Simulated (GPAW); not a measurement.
# Core-hole calculation of the N K edge in Cu3N (Pm-3m)

What does one-electron theory with a core hole give for the N K edge of Cu3N (Pm-3m)?

Program: GPAW 26.7.0. Level of theory: X-ray absorption from dipole matrix elements to empty bands, plane-wave PAW PBE. Results are calculated unless marked as measured.

The database entry behind the starting cell differs from later determinations by our own check (0.1 to 0.3 % short, probably kX units), so it need not match the best structure at ambient conditions.

### 1. Starting point

It takes space group Pm-3m (No. 221, cubic). The conventional cell has a = 3.807 Å, b = 3.807 Å, c = 3.807 Å, α = 90.00°, β = 90.00°, γ = 90.00°. Cu has 2 N at 1.90 Å nearest. Nearest to N lie 6 Cu at 1.90 Å. Farther neighbours and most contacts between anions are not listed.

As a file:

```xyz
4
Lattice="3.8070 0.0000 0.0000 0.0000 3.8070 0.0000 0.0000 0.0000 3.8070" Properties=species:S:1:pos:R:3 pbc="T T T"
Cu    0.0000    0.0000    1.9035
Cu    0.0000    1.9035    0.0000
Cu    1.9035    0.0000    0.0000
N     0.0000    0.0000    0.0000
```

### 2. Ground state of the crystal

A plain self-consistent run shows whether there is a gap, which decides the set-up of the core-hole run.

File scf.py:

```python
import numpy as np
from ase import Atoms
from ase.parallel import parprint, paropen
from gpaw import GPAW, PW, FermiDirac, Mixer, MixerDif, setup_paths
from gpaw.test import gen
setup_paths.insert(0, '.')
gen('N', name='nch1s', xcname='PBE', corehole=(1, 0, 0), write_xml=True)
from gpaw.mpi import world
world.barrier()

atoms = Atoms('Cu3N',
    cell=[[3.807, 0, 0],
     [0, 3.807, 0],
     [0, 0, 3.807]],
    scaled_positions=[[0, 0, 0.5],
     [0, 0.5, 0],
     [0.5, 0, 0],
     [0, 0, 0]],
    pbc=True)
atoms.calc = calc = GPAW(legacy_gpaw=True, mode=PW(500, force_complex_dtype=True), xc='PBE', setups={3: 'nch1s'},
    kpts={'size': (7, 7, 7), 'gamma': True}, occupations=FermiDirac(0.05),
    charge=0, mixer=Mixer(0.1, 5, 50), maxiter=150,
    convergence={'density': 0.0001, 'eigenstates': 1e-6}, txt='scf.txt')
energy = atoms.get_potential_energy() + calc.get_reference_energy()
ef = calc.get_fermi_level()
out = dict(energy=energy, fermi=ef, forces=atoms.get_forces().tolist())
parprint(f'all-electron energy {energy:.4f} eV, Fermi level {ef:.4f} eV')
ev = np.array([[calc.get_eigenvalues(k, s) for k in range(len(calc.get_ibz_k_points()))] for s in range(calc.get_number_of_spins())])
out['homo'], out['lumo'], out['counts'] = ev[ev < ef].max(), ev[ev > ef].min(), sorted(set((ev < ef).sum((0, 2)).tolist()))
out['filled'] = (ev[:, 0] < ef).sum(1).tolist()
import json
with paropen('out.json', 'w') as f:
    json.dump(out, f)
```

On the command line:

```
> OMP_NUM_THREADS=1 mpirun -n 4 gpaw python scf.py
```

Numbers of over 12 decimals in the logs are rounded to 6 here.

What it wrote:

```text
Input parameters:
  convergence: {density: 0.0001,
                eigenstates: 1e-06}
  kpts: {gamma: True,
         size: (7, 7, 7)}
  maxiter: 150
  mixer: {backend: pulay,
          beta: 0.1,
          method: separate,
          nmaxold: 5,
          weight: 50}
  mode: {ecut: 500.0,
         force_complex_dtype: True,
         name: pw}
  occupations: {fixmagmom: False,
                name: fermi-dirac,
                width: 0.05}
  setups: {3: nch1s}
  xc: PBE

Initialize ...

[... PAW data sets ...]

Reference energy: -136546.077121  # eV

Spin-paired calculation

[... convergence settings ...]
Symmetries present (total): 48
  [... symmetry matrices ...]

343 k-points: 7 x 7 x 7 Monkhorst-Pack grid
20 k-points in the irreducible part of the Brillouin zone
       k-points in crystal coordinates                weights
   0:     0.00000000    0.00000000    0.00000000          1/343
   1:     0.14285714    0.00000000    0.00000000          6/343
   2:     0.14285714    0.14285714    0.00000000         12/343
   3:     0.14285714    0.14285714    0.14285714          8/343
   4:     0.28571429    0.00000000    0.00000000          6/343
   5:     0.28571429    0.14285714    0.00000000         24/343
   6:     0.28571429    0.14285714    0.14285714         24/343
   7:     0.28571429    0.28571429    0.00000000         12/343
   8:     0.28571429    0.28571429    0.14285714         24/343
   9:     0.28571429    0.28571429    0.28571429          8/343
          ...
  19:     0.42857143    0.42857143    0.42857143          8/343

Wave functions: Plane wave expansion
  Cutoff energy: 500.000 eV
  Number of coefficients (min, max): 1365, 1418
  Pulay-stress correction: 0.000000 eV/Ang^3 (de/decut=0.000000)
  Using FFTW library
  Wavefunction extrapolation:
    Improved wavefunction reuse through dual PAW basis

Occupation numbers: Fermi-Dirac:
  width: 0.0500  # eV

Eigensolver
   Davidson(niter=2)

Densities:
  Coarse grid: 20*20*20 grid
  Fine grid: 40*40*40 grid
  Total Charge: 0.000000

Density mixing:
  Method: separate
  Backend: pulay
  Linear mixing parameter: 0.1
  old densities: 5
  Width of damping distribution: 1.1
  Damping of long wavelength oscillations: 50

[... Hamiltonian set-up ...]
Number of atoms: 4
Number of atomic orbitals: 31
Number of bands in calculation: 27
Number of valence electrons: 38
Bands to converge: occupied

... initialized

Initializing position-dependent things.

Density initialized from atomic densities
Creating initial wave functions:
  27 bands from LCAO basis set

Positions:
   0 Cu     0.000000    0.000000    1.903500    ( 0.0000,  0.0000,  0.0000)
   1 Cu     0.000000    1.903500    0.000000    ( 0.0000,  0.0000,  0.0000)
   2 Cu     1.903500    0.000000    0.000000    ( 0.0000,  0.0000,  0.0000)
   3 N      0.000000    0.000000    0.000000    ( 0.0000,  0.0000,  0.0000)

Unit cell:
           periodic     x           y           z      points  spacing
  1. axis:    yes    3.807000    0.000000    0.000000    20     0.1903
  2. axis:    yes    0.000000    3.807000    0.000000    20     0.1903
  3. axis:    yes    0.000000    0.000000    3.807000    20     0.1903

  Lengths:   3.807000   3.807000   3.807000
  Angles:   90.000000  90.000000  90.000000

Effective grid spacing dv^(1/3) = 0.1903

iter:   1   -21.854090
iter:   2   -18.876752   -1.40  -1.19
iter:   3   -17.675355   -1.28  -1.43
iter:   4   -17.579146   -2.14  -1.70
iter:   5   -17.553672   -3.41  -1.89
iter:   6   -17.528171   -2.95  -2.02
iter:   7   -17.527622   -4.00  -3.00
iter:   8   -17.527571c  -4.79  -3.13
iter:   9   -17.527556c  -4.43  -3.08
iter:  10   -17.527553c  -6.02c -3.74
iter:  11   -17.527557c  -6.62c -3.94
iter:  12   -17.527555c  -7.61c -4.09c

Converged after 12 iterations.

Dipole moment: (0.000000, 0.000000, 0.000000) |e|*Ang

Energy contributions relative to reference atoms: (reference = -136546.077121)

Kinetic:        -19.247111
Potential:      +12.748491
External:        +0.000000
XC:             -11.164629
Entropy (-ST):   -0.000009
Local:           +0.135698
SIC:             +0.000000
--------------------------
Free energy:    -17.527560
Extrapolated:   -17.527555

Showing only first 2 kpts
 Kpt  Band  Eigenvalues  Occupancy
  0    17      3.70293    2.00000
  0    18      3.75207    2.00000
  0    19      6.52643    0.00000
  0    20     10.85322    0.00000

  1    17      3.76275    2.00000
  1    18      3.76275    2.00000
  1    19      6.75411    0.00000
  1    20     10.00612    0.00000

Fermi level: 5.80603

Gap: 0.977 eV
Transition (v -> c):
  (s=0, k=19, n=18, [0.43, 0.43, 0.43]) -> (s=0, k=16, n=19, [0.43, 0.43, 0.00])
Direct/indirect transitions are different
Direct gap: 1.364 eV
Transition at: (s=0, k=18, n=18, [0.43, 0.43, 0.29])

Forces in eV/Ang:
  0 Cu    0.00000    0.00000    0.00000
  1 Cu    0.00000    0.00000    0.00000
  2 Cu    0.00000    0.00000    0.00000
  3 N     0.00000    0.00000    0.00000
Scalar-relativistic atomic PBE calculation for N (Nitrogen, Z=7)
Core hole in 1s state (1s occupation: 2.0)
300 radial gridpoints.
|------------------------------------------------|
|------------------------------------------------|
[... the atom generator's iteration count ...]

Energy contributions:
-------------------------
Kinetic:      +54.339986
XC:            -6.566540
Potential:   -102.225710
-------------------------
Total:        -54.452265

state      eigenvalue         ekin         rmax
-----------------------------------------------
1s^2.0 :   -14.137683    22.057244        0.148
2s^2.0 :    -0.682897     2.376541        1.013
2p^3.0 :    -0.260504     1.824138        0.974
-----------------------------------------------
(units: Bohr and Hartree)

Generating PAW setup
Kinetic energy of the core from tauc = 44.141722
Cutoffs:
rc(s)=1.140
rc(p)=1.000
rc(d)=1.090
rc(vbar)=1.120
rc(comp)=1.090
rc(nct)=1.140

Kinetic energy of the core states: 44.114489
Charge: 0.0
Core electrons: 2.0
Valence electrons: 5.0
Pseudo-core charge: 0.012446
Shape function alpha=8.417
Pseudo-electron charge 5.019651
state    eigenvalue         norm
--------------------------------
2s(2) :    -0.682897     1.073459
*s    :     0.317103
2p(3) :    -0.260504     0.953429
*p    :     0.739496
*d    :     0.000000
--------------------------------

Diagonalizing with gridspacing h=0.050

state   all-electron     PAW
-------------------------------
2s:      -0.682897    -0.683965
2p:      -0.260504    -0.262602
*d:                    0.047814
*f:                    0.075943
-------------------------------
all-electron energy -136563.6047 eV, Fermi level 5.8060 eV
```

Run time: 4.5 s. Hardware: 4 MPI ranks of Arm Neoverse V2, shared host; peak memory 0.18 GiB.

The mesh shows a gap of 0.98 eV, so the hole is first treated in a charged cell, without the excited electron.

### 3. Spectrum without a core hole, N atom 4

This cheap baseline ignores the attraction of the hole: it shows the absorber's empty states as they are in the ground state. The data set with a hole of occupation 0 only carries the core orbital.

The absorber has 6 Cu at 1.90 Å (octahedral, site symmetry m-3m).

File xas.py:

```python
import numpy as np
from ase import Atoms
from ase.parallel import parprint, paropen
from gpaw import GPAW, PW, FermiDirac, Mixer, MixerDif, setup_paths
from gpaw.test import gen
setup_paths.insert(0, '.')
gen('N', name='nch1s', xcname='PBE', corehole=(1, 0, 0), write_xml=True)
from gpaw.mpi import world
world.barrier()

atoms = Atoms('Cu3N',
    cell=[[3.807, 0, 0],
     [0, 3.807, 0],
     [0, 0, 3.807]],
    scaled_positions=[[0, 0, 0.5],
     [0, 0.5, 0],
     [0.5, 0, 0],
     [0, 0, 0]],
    pbc=True)
atoms.calc = calc = GPAW(legacy_gpaw=True, mode=PW(500, force_complex_dtype=True), xc='PBE', setups={3: 'nch1s'},
    kpts={'size': (7, 7, 7), 'gamma': True}, occupations=FermiDirac(0.02),
    charge=0, mixer=Mixer(0.1, 5, 50), maxiter=150,
    convergence={'density': 0.0001, 'eigenstates': 1e-6}, txt='scf.txt')
energy = atoms.get_potential_energy() + calc.get_reference_energy()
ef = calc.get_fermi_level()
out = dict(energy=energy, fermi=ef, forces=atoms.get_forces().tolist())
parprint(f'all-electron energy {energy:.4f} eV, Fermi level {ef:.4f} eV')
ev = np.array([[calc.get_eigenvalues(k, s) for k in range(len(calc.get_ibz_k_points()))] for s in range(calc.get_number_of_spins())])
out['homo'], out['lumo'], out['counts'] = ev[ev < ef].max(), ev[ev > ef].min(), sorted(set((ev < ef).sum((0, 2)).tolist()))
out['filled'] = (ev[:, 0] < ef).sum(1).tolist()

from ase.units import Ha
from gpaw.xas import dipole_matrix_elements
nb = int(calc.get_number_of_electrons() / 2) + 36
top = nb
nscf = calc.fixed_density(kpts={'size': (6, 6, 6), 'gamma': True},
    convergence={'eigenstates': 1.0}, txt='nscf.txt')
nscf.diagonalize_full_hamiltonian(nbands=nb)
cell = atoms.cell.array
ops = [cell.T @ U.T @ np.linalg.inv(cell.T) for U in nscf.wfs.kd.symmetry.op_scc]
filled = [19]  # bands filled in the ground state, by spin
E = np.arange(-25, 34, 0.1)
fwhm = np.interp(E, [4, 25], [0.9, 3.5])
Y, X, zero, highest = 0, 0, 1e9, 1e9
for spin in range(nscf.get_number_of_spins()):
    wfs = nscf.wfs
    A = dipole_matrix_elements(wfs.setups[3])
    eps = np.zeros((wfs.kd.nibzkpts, nb))
    d = np.zeros((3, A.shape[1], wfs.kd.nibzkpts, nb), complex)
    for kpt in wfs.kpt_u:
        if kpt.s == spin and 3 in kpt.P_ani:
            eps[kpt.k] = kpt.eps_n * Ha
            d[:, :, kpt.k] = (kpt.weight * wfs.nspins / 2) ** 0.5 * np.inner(A, kpt.P_ani[3])
    world.sum(eps)
    world.sum(d)
    T = np.einsum('amkn,bmkn->abkn', d, d.conj()).real
    T = sum(np.einsum('ai,ijkn,bj->abkn', R, T, R) for R in ops) / len(ops)
    empty = np.ones_like(eps, bool) & (np.arange(nb) >= filled[spin])
    zero, highest = min(zero, eps[empty].min()), min(highest, eps[:, top - 1].min())
    lines = [(eps, T, empty)] if spin == 0 else lines + [(eps, T, empty)]
for eps, T, empty in lines:
    f = np.einsum('aakn->akn', T).reshape(3, -1)
    x = eps.ravel() - zero
    w = np.interp(x, E, fwhm) / 2.35482
    g = np.exp(-0.5 * ((E[:, None] - x) / w) ** 2) / (w * (2 * np.pi) ** 0.5)
    Y = Y + (f * empty.ravel()) @ g.T
    X = X + (f * ~empty.ravel()) @ g.T
out.update(E=E.round(2).tolist(), xas=Y.tolist(), xes=X.tolist(), zero=zero, valid=highest - zero, nk=len(eps), nb=nb)
for i in range(0, len(E), 10):
    parprint(f'{E[i]:7.2f}', *(f'{v:10.3e}' for v in Y[:, i]))
import json
with paropen('out.json', 'w') as f:
    json.dump(out, f)
```

On the command line:

```
> OMP_NUM_THREADS=1 mpirun -n 4 gpaw python xas.py
```

What it wrote:

```text
Input parameters:
  convergence: {density: 0.0001,
                eigenstates: 1e-06}
  kpts: {gamma: True,
         size: (7, 7, 7)}
  maxiter: 150
  mixer: {backend: pulay,
          beta: 0.1,
          method: separate,
          nmaxold: 5,
          weight: 50}
  mode: {ecut: 500.0,
         force_complex_dtype: True,
         name: pw}
  occupations: {fixmagmom: False,
                name: fermi-dirac,
[...]
*p    :     0.739496
*d    :     0.000000
--------------------------------

Diagonalizing with gridspacing h=0.050

state   all-electron     PAW
-------------------------------
2s:      -0.682897    -0.683965
2p:      -0.260504    -0.262602
*d:                    0.047814
*f:                    0.075943
-------------------------------
all-electron energy -136563.6047 eV, Fermi level 5.8036 eV
[...]
32.00  1.108e-04  1.108e-04  1.108e-04
  33.00  9.280e-05  9.280e-05  9.280e-05
[key lines of the parts left out:]
Converged after 12 iterations.
Dipole moment: (0.000000, 0.000000, 0.000000) |e|*Ang
Free energy:    -17.527559
Fermi level: 5.80363
```

Elapsed: 34 s, on 4 MPI ranks; peak memory 0.43 GiB; 2.2 min of CPU time.

The N K spectrum, N atom 4, no core hole (energy from the lowest empty level; intensity scaled to a mean of 1 over the first 20 eV):

```csv
E (eV),intensity
-2.0,0.00
-1.0,0.00
0.0,0.00
1.0,0.23
2.0,1.40
3.0,2.08
4.0,1.82
5.0,1.25
6.0,1.02
7.0,2.14
8.0,1.54
9.0,0.54
10.0,0.39
11.0,0.31
12.0,0.37
13.0,0.51
14.0,0.70
15.0,0.92
16.0,1.17
17.0,1.22
18.0,1.07
19.0,0.93
20.0,0.79
21.0,0.70
22.0,0.65
23.0,0.61
24.0,0.58
25.0,0.52
26.0,0.47
27.0,0.44
28.0,0.46
29.0,0.54
30.0,0.65
31.0,0.71
32.0,0.67
```

Main maxima below 24 eV (height): 3.2 eV (2.15), 7.2 eV (2.23) and 16.6 eV (1.24). A K edge sees empty p states on the absorber.

The same matrix elements for filled bands give the N K emission of N atom 4 (ground-state approximation; energy from the lowest empty level, largest value 1):

| E (eV) | emission |
| --- | --- |
| -24.00 | 0.00 |
| -23.25 | 0.00 |
| -22.50 | 0.00 |
| -21.75 | 0.00 |
| -21.00 | 0.00 |
| -20.25 | 0.00 |
| -19.50 | 0.00 |
| -18.75 | 0.00 |
| -18.00 | 0.00 |
| -17.25 | 0.00 |
| -16.50 | 0.00 |
| -15.75 | 0.00 |
| -15.00 | 0.00 |
| -14.25 | 0.00 |
| -13.50 | 0.00 |
| -12.75 | 0.00 |
| -12.00 | 0.00 |
| -11.25 | 0.00 |
| -10.50 | 0.00 |
| -9.75 | 0.00 |
| -9.00 | 0.00 |
| -8.25 | 0.28 |
| -7.50 | 0.99 |
| -6.75 | 0.75 |
| -6.00 | 0.86 |
| -5.25 | 0.28 |
| -4.50 | 0.05 |
| -3.75 | 0.08 |
| -3.00 | 0.07 |
| -2.25 | 0.10 |
| -1.50 | 0.39 |
| -0.75 | 0.32 |
| 0.00 | 0.05 |
| 0.75 | 0.00 |
| 1.50 | 0.00 |
| 2.25 | 0.00 |
| 3.00 | 0.00 |

Emission maxima: -7.4 eV (1.00), -6.2 eV (0.95) and -1.2 eV (0.45).

### 4. Reference energy of the supercell

The photon energy needs a difference of total energies, so the cell and mesh of the coming hole run are first run without a hole.

Changes to scf.py since step 2:

```diff
@@ -10,13 +10,25 @@
 
-atoms = Atoms('Cu3N',
-    cell=[[3.807, 0, 0],
-     [0, 3.807, 0],
-     [0, 0, 3.807]],
-    scaled_positions=[[0, 0, 0.5],
-     [0, 0.5, 0],
-     [0.5, 0, 0],
-     [0, 0, 0]],
+atoms = Atoms('Cu12N4',
+    cell=[[3.807, 3.807, 3.807],
+     [-3.807, 3.807, -3.807],
+     [-3.807, 3.807, 3.807]],
+    scaled_positions=[[0, 0.75, 0.25],
+     [0.5, 0.25, 0.25],
+     [0, 0.25, 0.75],
+     [0.5, 0.75, 0.75],
+     [0.25, 0.25, 0],
+     [0.75, 0.75, 0],
+     [0.25, 0.75, 0.5],
+     [0.75, 0.25, 0.5],
+     [0.25, 0, 0.75],
+     [0.75, 0.5, 0.75],
+     [0.25, 0.5, 0.25],
+     [0.75, 0, 0.25],
+     [0, 0, 0],
+     [0.5, 0.5, 0],
+     [0, 0.5, 0.5],
+     [0.5, 0, 0.5]],
     pbc=True)
-atoms.calc = calc = GPAW(legacy_gpaw=True, mode=PW(500, force_complex_dtype=True), xc='PBE', setups={3: 'nch1s'},
-    kpts={'size': (7, 7, 7), 'gamma': True}, occupations=FermiDirac(0.05),
+atoms.calc = calc = GPAW(legacy_gpaw=True, mode=PW(500, force_complex_dtype=True), xc='PBE', setups={12: 'nch1s'},
+    kpts={'size': (4, 4, 4), 'gamma': True}, occupations=FermiDirac(0.02),
     charge=0, mixer=Mixer(0.1, 5, 50), maxiter=150,
```

On the command line:

```
> OMP_NUM_THREADS=1 mpirun -n 4 gpaw python scf.py
```

What it wrote:

```text
Input parameters:
  convergence: {density: 0.0001,
                eigenstates: 1e-06}
  kpts: {gamma: True,
         size: (4, 4, 4)}
  maxiter: 150
  mixer: {backend: pulay,
          beta: 0.1,
          method: separate,
          nmaxold: 5,
          weight: 50}
  mode: {ecut: 500.0,
         force_complex_dtype: True,
         name: pw}
  occupations: {fixmagmom: False,
                name: fermi-dirac,
[...]
2s(2) :    -0.682897     1.073459
*s    :     0.317103
2p(3) :    -0.260504     0.953429
*p    :     0.739496
*d    :     0.000000
--------------------------------

Diagonalizing with gridspacing h=0.050

state   all-electron     PAW
-------------------------------
2s:      -0.682897    -0.683965
2p:      -0.260504    -0.262602
*d:                    0.047814
*f:                    0.075943
-------------------------------
all-electron energy -546254.3903 eV, Fermi level 5.6447 eV
[key lines of the parts left out:]
Converged after 12 iterations.
Dipole moment: (-0.000000, -0.000000, -0.000000) |e|*Ang
Free energy:    -70.082198
Fermi level: 5.64474
```

Elapsed: 33 s, on 4 MPI ranks; peak memory 0.34 GiB; 2.2 min of CPU time.

Reference energy: -546254.390 eV with the cores included.

(Continued in part 2 of 3.)

[Banner, clock and machine lines of the logs are left out without a mark of their own.]

[Logs are printed without paths, hosts, clocks, repeated set-up lines and the standing remarks that a program may print on its own settings, such as how far it seeks lower states.]

[Hosts, paths, dates, database ids (printed as entryN), source tags and the programs' standing remarks are cut or masked in the printed files.]

[Lists of maxima count a maximum above −3 eV only where it reaches 4 % of the highest in the window and stands out from its surroundings by 2 % of it (1.5 % where it reaches 55 %); shoulders and weaker maxima are passed over, and of the rest the first, up to two pre-edge ones and the few strongest are named.]
